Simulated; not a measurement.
## Magnetic state of Mn3CuN from several starts

A self-consistent run ends on one state, which hangs on the start. Several orders of Mn3CuN are therefore started and their energies compared.

Program: an electronic-structure code. Level of theory: LDA; plane-wave spin-polarised DFT, collinear, default PAW files, self-consistent single point. Results are calculated unless marked as measured.

In doubt: warnings of the run leave room for a lower electronic state (steps 2, 4), so energies may not be the lowest and differences between runs may mislead.

### Step 1. The starting structure

Symmetry: Pm-3m, No. 221, cubic system. The conventional cell has a = 3.829 Å, b = 3.829 Å, c = 3.829 Å, α = 90.00°, β = 90.00°, γ = 90.00°. Mn has 2 N at 1.91 Å nearest. Nearest to Cu lie 12 Mn at 2.71 Å. N has 6 Mn at 1.91 Å nearest. Farther neighbours and most contacts between anions are not listed.

Coordinates:

```
Mn Cu N
1.0
     3.82885    0.00000    0.00000
     0.00000    3.82885    0.00000
     0.00000    0.00000    3.82885
Mn Cu N
3 1 1
Direct
  0.00000 0.50000 0.50000
  0.50000 0.50000 0.00000
  0.50000 0.00000 0.50000
  0.00000 0.00000 0.00000
  0.50000 0.50000 0.50000
```

### Step 2. Run 1 (ferro +++)

The first start has every moment pointing the same way.

File input.yaml:

```yaml
crystal:
  lattice:
    - [3.828847, 0.0, 0.0]
    - [0.0, 3.828847, 0.0]
    - [0.0, 0.0, 3.828847]
  atoms:
    - { symbol: Mn, position: [0.0, 0.5, 0.5], spin: 3.5 }
    - { symbol: Mn, position: [0.5, 0.5, 0.0], spin: 3.5 }
    - { symbol: Mn, position: [0.5, 0.0, 0.5], spin: 3.5 }
    - { symbol: Cu, position: [0.0, 0.0, 0.0] }
    - { symbol: "N", position: [0.5, 0.5, 0.5] }
magnetization:
  spin_polarized: true
kpoints:
  mp_grid: { grid: [10, 10, 10] }
hamiltonian:
  xc: lda
scf:
  occupations: { method: fermi_dirac, width: 0.15 }
checkpoint:
  write: ground.run
  compress: false
  write_wavefunctions: false
  write_every: 100000
```

Started as:

```sh
$ dft run input.yaml --threads 4 --pin off --max-ram 8192MiB --backend cpu --events-out ev --progress --plain --runs-dir out
```

Numbers of over 12 decimals in the logs are rounded to 6 here.

What it wrote:

```text
band count auto-derived: 49 (N_el = 69.0; filled up to band 35; 48 by the electrons, moments and atoms)
Engine: dft, x86_64-unknown-linux-gnu
Pseudopotentials: kind: paw
Pseudopotential: Mn, paw, valence charge 15, recommended cutoff 420 eV (normal), Mn.paw
Pseudopotential: Cu, paw, valence charge 19, recommended cutoff 420 eV (normal), Cu.paw
Pseudopotential: N, paw, valence charge 5, recommended cutoff 420 eV (normal), N.paw
Functional definition: SPW92
  exchange = slater_x
  correlation = pw_c
Crystal: 5 atoms, lattice volume = 56.131 Å³
Basis set: ecut = 420 eV, 1045 PW (Γ)
Bands: 49, of which v1, the nominal top of the filled ones, is band 35 counted from 1 (34 counted from 0)
Symmetry: 48 space group operations
Space group: Pm-3m (ITA 221), of the structure as read, at distance tolerance 3.8e-5 Å
Magnetic group: BNS 221.92 (UNI 1594), of the structure as read, at distance tolerance 3.8e-5 Å
k-points: 56 of 1000
Non-local potential: Mn, projectors of the file, l = 0: 3, l = 1: 2, l = 2: 3, l = 3: 1
Non-local potential: Cu, projectors of the file, l = 0: 3, l = 1: 2, l = 2: 3, l = 3: 1
Non-local potential: N, projectors of the file, l = 0: 2, l = 1: 2, l = 2: 1
PAW form: soft (Blöchl's): semilocal exchange-correlation on the pseudo side does not see the compensation charge
PAW frozen core: Mn, regenerated for the run's functional, and the local potential with it (the file was generated under x = pbe(κ = 0.804, μ = 0.219515), c = pbe(β = 0.066725))
PAW frozen core: Cu, regenerated for the run's functional, and the local potential with it (the file was generated under x = pbe(κ = 0.804, μ = 0.219515), c = pbe(β = 0.066725))
PAW frozen core: N, regenerated for the run's functional, and the local potential with it (the file was generated under x = pbe(κ = 0.804, μ = 0.219515), c = pbe(β = 0.066725))
PAW one-centre angular grid: Mn, 590 points (default); XC on 64 Gauss nodes
PAW one-centre angular grid: Cu, 590 points (default); XC on 64 Gauss nodes
PAW one-centre angular grid: N, 110 points (default); XC on 64 Gauss nodes
Initial density: superposition of atomic densities (chi_scale 0.1, normalization cell, long waves kept (reshape's long-wave potential 0.01 eV rms))
Starting moments: Σ|m| = 10.5 μB on 3 of 5 sites
Initial wavefunctions: pseudopotential atomic-orbital guess
Functional: x = slater, c = lda
SCF iter   1: F=—  HF=-18453.999761 eV  |F-HF|=—  |Δ(HF+E_count)|=         —  Δρ=1.56e-1 (↑1.56e-1 ↓1.28e-1)  dr2=5.45e0  dr2_m=8.60e0  M=5.333 μB ∫|m|=5.578 μB  β_m=0.30  ethr=3.10e-3  ⟨swp⟩=5.5  Hψ=17239  notcnv=0  defer=42
Mixer restart at iter 1: flushing history
preconditioner: auto → Kerker (q_TF=auto, 2.824 Å⁻¹)  [metal: Δε(μ)=0.002 eV  Ē_g=8.782 eV  σ=0.150 eV  W_gap=0.00  n_scr=18 (ndim 8)  ℏωp=30.1 eV  f_vac=0.000  D(μ)=6.92/eV (n_scr^D=92)]
spin=Collinear: Kerker preconditioning applied to the charge; magnetization (m = ρ↑ − ρ↓) channel mixes plain (no charge-response kernel on spin).
SCF iter   2: F=—  HF=-18452.255034 eV  |F-HF|=—  |Δ(HF+E_count)|=    1.74e0  Δρ=6.23e-2 (↑6.23e-2 ↓5.37e-2)  dr2=1.94e-1  dr2_m=1.63e0  M=6.428 μB ∫|m|=6.760 μB  β_m=0.37  ethr=3.10e-3  ⟨swp⟩=2.1  Hψ=9298  notcnv=0  defer=203
SCF iter   3: F=—  HF=-18452.920581 eV  |F-HF|=—  |Δ(HF+E_count)|=   6.66e-1  Δρ=6.55e-2 (↑2.61e-2 ↓6.55e-2)  dr2=3.41e0  dr2_m=3.31e-1  M=6.986 μB ∫|m|=7.344 μB  β_m=0.37  ethr=2.81e-4  ⟨swp⟩=2.1  Hψ=11654  notcnv=0  defer=225
SCF iter   4: F=—  HF=-18453.413551 eV  |F-HF|=—  |Δ(HF+E_count)|=   4.93e-1  Δρ=2.79e-2 (↑1.61e-2 ↓2.79e-2)  dr2=2.66e-1  dr2_m=2.16e-1  M=6.589 μB ∫|m|=6.984 μB  β_m=0.55  ethr=2.81e-4  ⟨swp⟩=2.0  Hψ=10832  notcnv=0  defer=224
SCF iter   5: F=—  HF=-18453.921350 eV  |F-HF|=—  |Δ(HF+E_count)|=         —  Δρ=1.00e-2 (↑8.40e-3 ↓1.00e-2)  dr2=8.37e-2  dr2_m=3.33e-2  M=6.196 μB ∫|m|=6.626 μB  β_m=0.55  ethr=2.81e-4  ⟨swp⟩=2.3  Hψ=10314  notcnv=0  defer=235
Mixer restart at iter 5: flushing history
SCF iter   6: F=—  HF=-18453.903025 eV  |F-HF|=—  |Δ(HF+E_count)|=   1.83e-2  Δρ=1.01e-2 (↑8.63e-3 ↓1.01e-2)  dr2=3.84e-2  dr2_m=2.61e-2  M=6.069 μB ∫|m|=6.497 μB  β_m=0.78  ethr=1.21e-4  ⟨swp⟩=2.0  Hψ=8107  notcnv=0  defer=235
SCF iter   7: F=—  HF=-18453.921629 eV  |F-HF|=—  |Δ(HF+E_count)|=   1.86e-2  Δρ=4.88e-3 (↑4.88e-3 ↓4.83e-3)  dr2=1.95e-2  dr2_m=6.39e-3  M=6.024 μB ∫|m|=6.446 μB  β_m=0.80  ethr=5.57e-5  ⟨swp⟩=2.0  Hψ=11461  notcnv=0  defer=234
SCF iter   8: F=—  HF=-18453.918468 eV  |F-HF|=—  |Δ(HF+E_count)|=   3.16e-3  Δρ=5.88e-3 (↑4.97e-3 ↓5.88e-3)  dr2=3.95e-2  dr2_m=4.02e-3  M=5.859 μB ∫|m|=6.275 μB  β_m=0.83  ethr=2.83e-5  ⟨swp⟩=2.0  Hψ=10855  notcnv=0  defer=234
SCF iter   9: F=—  HF=-18453.914811 eV  |F-HF|=—  |Δ(HF+E_count)|=   3.66e-3  Δρ=4.82e-3 (↑4.82e-3 ↓2.30e-3)  dr2=5.62e-3  dr2_m=5.12e-3  M=5.987 μB ∫|m|=6.404 μB  β_m=0.57  ethr=2.83e-5  ⟨swp⟩=2.2  Hψ=7730  notcnv=0  defer=234
SCF iter  10: F=—  HF=-18453.911732 eV  |F-HF|=—  |Δ(HF+E_count)|=   3.08e-3  Δρ=8.92e-4 (↑8.92e-4 ↓5.40e-4)  dr2=4.80e-4  dr2_m=1.06e-4  M=5.938 μB ∫|m|=6.354 μB  β_m=0.73  ethr=8.14e-6  ⟨swp⟩=2.0  Hψ=7163  notcnv=0  defer=234
SCF iter  11: F=—  HF=-18453.911519 eV  |F-HF|=—  |Δ(HF+E_count)|=   2.13e-4  Δρ=2.45e-4 (↑1.07e-4 ↓2.45e-4)  dr2=4.12e-5  dr2_m=2.71e-6  M=5.928 μB ∫|m|=6.342 μB  β_m=0.86  ethr=6.96e-7  ⟨swp⟩=2.0  Hψ=8990  notcnv=0  defer=234
SCF iter  12: F=—  HF=-18453.911528 eV  |F-HF|=—  |Δ(HF+E_count)|=   9.17e-6  Δρ=1.91e-4 (↑1.91e-4 ↓1.30e-4)  dr2=4.13e-6  dr2_m=1.21e-5  M=5.926 μB ∫|m|=6.341 μB  β_m=0.93  ethr=5.96e-8  ⟨swp⟩=2.0  Hψ=6060  notcnv=0  defer=234
SCF iter  13: F=—  HF=-18453.911526 eV  |F-HF|=—  |Δ(HF+E_count)|=   1.85e-6  Δρ=1.13e-4 (↑1.13e-4 ↓7.27e-5)  dr2=1.67e-6  dr2_m=4.19e-6  M=5.926 μB ∫|m|=6.341 μB  β_m=0.97  ethr=5.99e-9  ⟨swp⟩=2.1  Hψ=6528  notcnv=0  defer=234
SCF iter  14: F=—  HF=-18453.911526 eV  |F-HF|=—  |Δ(HF+E_count)|=   6.63e-7  Δρ=3.59e-5 (↑3.59e-5 ↓3.19e-5)  dr2=3.07e-7  dr2_m=5.08e-7  M=5.926 μB ∫|m|=6.341 μB  β_m=0.98  ethr=2.42e-9  ⟨swp⟩=1.7  Hψ=5875  notcnv=0  defer=234
SCF iter  15: F=—  HF=-18453.911526 eV  |F-HF|=—  |Δ(HF+E_count)|=   6.02e-8  Δρ=1.30e-5 (↑1.30e-5 ↓9.46e-6)  dr2=1.85e-8  dr2_m=6.18e-8  M=5.926 μB ∫|m|=6.341 μB  β_m=0.99  ethr=4.45e-10  ⟨swp⟩=2.0  Hψ=6067  notcnv=0  defer=234
SCF iter  16: F=-18453.911525 eV  HF=-18453.911525 eV  |F-HF|=3.17e-10  |Δ(HF+E_count)|=   1.00e-8  Δρ=9.63e-7 (↑9.63e-7 ↓2.04e-7)  dr2=3.72e-10  dr2_m=1.43e-10  M=5.926 μB ∫|m|=6.341 μB  ethr=2.67e-11  ⟨swp⟩=1.7  Hψ=13007  notcnv=0
SCF 1 converged in 16 iterations: F = -18453.911525 eV  dr2 = 3.72e-10
  greatest PAW one-centre occupation: 1.002 electrons in one spin orbital (limit 2), on the Mn atom at site 0 (counted from 0), in its partial waves of l = 1
WARN: an SCF from ferrimagnetic starting moments (3.50, -3.50, 3.50, 0.00, 0.00 Bohr magnetons, atom by atom) was not made, by what the run has read of turns of its moments that order reads lower: the deck asks for what bars it, or types moments that do (magnetization.spin_polarized, in the input reference, names some of the keys), or the run goes by scf.lower_state_search: light, the default, which as a rule tries one only behind a close that has lost an order of both signs, or on which an open d or half-filled 4f shell of a PAW file has lost a moment that was set nearer to Hund's than to what is left; [rest of the remark cut]
SCF converged after 16 iterations
Magnetization: 5.9262 μB (37.4631 up, 31.5369 down)
Absolute magnetization: 6.3428 μB (∫|ρ↑−ρ↓|, with the PAW one-centre terms)
Spin contamination: 0.0796 ħ² per cell (⟨S²⟩ above its minimum at these occupations)
Per-site moments (μB) at R_I (Å): [(1.697193, 0.78969969375), (1.697193, 0.78969969375), (1.697193, 0.78969969375), (0.156521, 1.116804), (-0.092725, 0.78969969375)]
Free energy (F): -18453.911525 eV
Harris-Foulkes:  -18453.911525 eV  (|F-HF|=3.17e-10)
Internal energy: -18453.470415 eV  (E = F + TS)
E sigma→0 (E₀):  -18453.690970 eV
Entropy (-TS):   -0.441111 eV (-88.222 meV/atom)
Fermi energy:    15.994619 eV
--- Per-component energies (eV) ---
  E_band       = -999.400979
  E_kinetic    = 1348.887526
  E_local      = -9819.137902  (includes V_loc(G=0)·N_el)
  E_nonlocal   = 1175.725255
  E_hartree    = 4143.521312
  E_xc         = -488.055471
  E_vxc        = -628.451649  (∫ρ·V_xc dr)
  E_paw        = -5435.780302  (= ΣΔE_a)
  E_vpaw       = -1363.468582  (= ΣTr[D̂ρ^β])
  E_aug_tail   = 0.000297  (compensation charges beyond the density's cutoff)
  E_ewald      = -9380.312692
  E_core_change = 1.681563  (= ΣΔE_core)
  E_smearing   = -0.441111  (= −TS)
  E_closure    = -0.000000  (closes the sum)
  Σ components = -18453.911525   (vs F -18453.911525, Δ=0.00e0)
```

The job ended after 8.1 s (4 threads of AMD EPYC 7B13 (Zen 3), shared host; peak memory 0.62 GiB).

Site moment by atom:

```tsv
atom	site moment (μB)
Mn1	1.70
Mn2	1.70
Mn3	1.70
Cu4	0.16
N5	-0.09
```

The run ends ferromagnetic, with moments up to 1.70 μB.

### Step 3. Order 2, typed as ferri ++−

Now an order with opposed moments, at the same cutoff and smearing.

Edit input.yaml of step 2 so:

```diff
@@ -8,3 +8,3 @@
     - { symbol: Mn, position: [0.5, 0.5, 0.0], spin: 3.5 }
-    - { symbol: Mn, position: [0.5, 0.0, 0.5], spin: 3.5 }
+    - { symbol: Mn, position: [0.5, 0.0, 0.5], spin: -3.5 }
     - { symbol: Cu, position: [0.0, 0.0, 0.0] }
```

What it wrote:

```text
[...]
Crystal: 5 atoms, lattice volume = 56.131 Å³
Basis set: ecut = 420 eV, 1045 PW (Γ)
Bands: 49, of which v1, the nominal top of the filled ones, is band 35 counted from 1 (34 counted from 0)
Symmetry: 16 space group operations
[...]
k-points: 126 of 1000
[...]
Starting moments: Σ|m| = 10.5 μB on 3 of 5 sites
[...]
SCF iter   1: F=—  HF=-18454.102311 eV  |F-HF|=—  |Δ(HF+E_count)|=         —  Δρ=1.38e-1 (↑1.38e-1 ↓1.21e-1)  dr2=5.97e0  dr2_m=6.71e0  M=1.292 μB ∫|m|=6.058 μB  β_m=0.30  ethr=3.10e-3  ⟨swp⟩=4.9  Hψ=38672  notcnv=0  defer=158
[...]
SCF iter  16: F=-18454.028566 eV  HF=-18454.028566 eV  |F-HF|=2.06e-8  |Δ(HF+E_count)|=  3.31e-10  Δρ=3.52e-6 (↑3.52e-6 ↓2.44e-6)  dr2=2.24e-8  dr2_m=3.15e-10  M=0.980 μB ∫|m|=6.200 μB  ethr=2.85e-11  ⟨swp⟩=1.4  Hψ=29370  notcnv=0
SCF 1 converged in 16 iterations: F = -18454.028566 eV  dr2 = 2.24e-8
[...]
SCF converged after 16 iterations
Magnetization: 0.9797 μB (34.9899 up, 34.0101 down)
Absolute magnetization: 6.2238 μB (∫|ρ↑−ρ↓|, with the PAW one-centre terms)
[...]
Per-site moments (μB) at R_I (Å): [(1.486360, 0.78969969375), (1.486360, 0.78969969375), (-2.098033, 0.78969969375), (0.019187, 1.116804), (-0.021970, 0.78969969375)]
Free energy (F): -18454.028566 eV
[...]
Internal energy: -18453.615683 eV  (E = F + TS)
E sigma→0 (E₀):  -18453.822124 eV
Entropy (-TS):   -0.412883 eV (-82.577 meV/atom)
Fermi energy:    16.075898 eV
[...]
```

Elapsed: 14 s, on 4 threads; peak memory 0.85 GiB.

Site moment by atom:

```tsv
atom	site moment (μB)
Mn1	1.49
Mn2	1.49
Mn3	-2.10
Cu4	0.02
N5	-0.02
```

The run ends ferrimagnetic, with moments up to 2.10 μB, 23.4 meV an atom below the first run in free energy.

### Step 4. Run 3 (antiferro q=(0,1/2,1/2) +−+−+−)

Wavevectors q are in fractions of the reciprocal vectors of the first cell as typed.

This order needs a doubled cell of 10 atoms.

input.yaml, the sections that differ from step 3:

```yaml
crystal:
  lattice:
    - [3.828847, 0.0, 0.0]
    - [0.0, 7.657694, 0.0]
    - [0.0, 3.828847, 3.828847]
  atoms:
    - { symbol: Mn, position: [0.0, 0.0, 0.5], spin: 3.5 }
    - { symbol: Mn, position: [0.0, 0.5, 0.5], spin: -3.5 }
    - { symbol: Mn, position: [0.5, 0.25, 0.0], spin: 3.5 }
    - { symbol: Mn, position: [0.5, 0.75, 0.0], spin: -3.5 }
    - { symbol: Mn, position: [0.5, 0.75, 0.5], spin: 3.5 }
    - { symbol: Mn, position: [0.5, 0.25, 0.5], spin: -3.5 }
    - { symbol: Cu, position: [0.0, 0.0, 0.0] }
    - { symbol: Cu, position: [0.0, 0.5, 0.0] }
    - { symbol: "N", position: [0.5, 0.0, 0.5] }
    - { symbol: "N", position: [0.5, 0.5, 0.5] }
kpoints:
  mp_grid: { grid: [10, 5, 10] }
# magnetization, hamiltonian, scf, checkpoint: as in step 3
```

What it wrote:

```text
[...]
Crystal: 10 atoms, lattice volume = 112.262 Å³
Basis set: ecut = 420 eV, 2137 PW (Γ)
Bands: 97, of which v1, the nominal top of the filled ones, is band 69 counted from 1 (68 counted from 0)
Symmetry: 4 space group operations
[...]
k-points: 108 of 500 (time reversal used)
[...]
Starting moments: Σ|m| = 21 μB on 6 of 10 sites
[...]
Free energy (F): -36908.015875 eV
[...]
Internal energy: -36907.183737 eV  (E = F + TS)
E sigma→0 (E₀):  -36907.599806 eV
Entropy (-TS):   -0.832138 eV (-83.214 meV/atom)
Fermi energy:    16.041991 eV
[...]
[key lines of the parts left out:]
SCF converged after 16 iterations
Magnetization: 0.0000 μB (69.0000 up, 69.0000 down)
```

The job ended after 59 s (4 threads; peak memory 1.7 GiB; 3.8 min of CPU time).

Site moment by atom:

```tsv
atom	site moment (μB)
Mn1	2.09
Mn2	-2.09
Mn3	1.66
Mn4	-1.66
Mn5	1.66
Mn6	-1.66
Cu7	-0.01
Cu8	0.01
N9	-0.02
N10	0.02
```

The run ends antiferromagnetic, with moments up to 2.09 μB, 19.3 meV an atom below the first run in free energy.

(Part 1 of 2 ends here.)

[Logs and program files are shortened in this print: banners, set-up blocks, solver, clock and traceback lines can be left out without a mark of their own.]

[Logs are printed without paths, hosts, clocks, repeated set-up lines and the standing remarks that a program may print on its own settings, such as how far it seeks lower states.]

[Hosts, paths, dates, database ids (printed as entryN), source tags and the programs' standing remarks are cut or masked in the printed files.]

[Where a cell is said to come from a database of computed structures, the database is the Materials Project.]
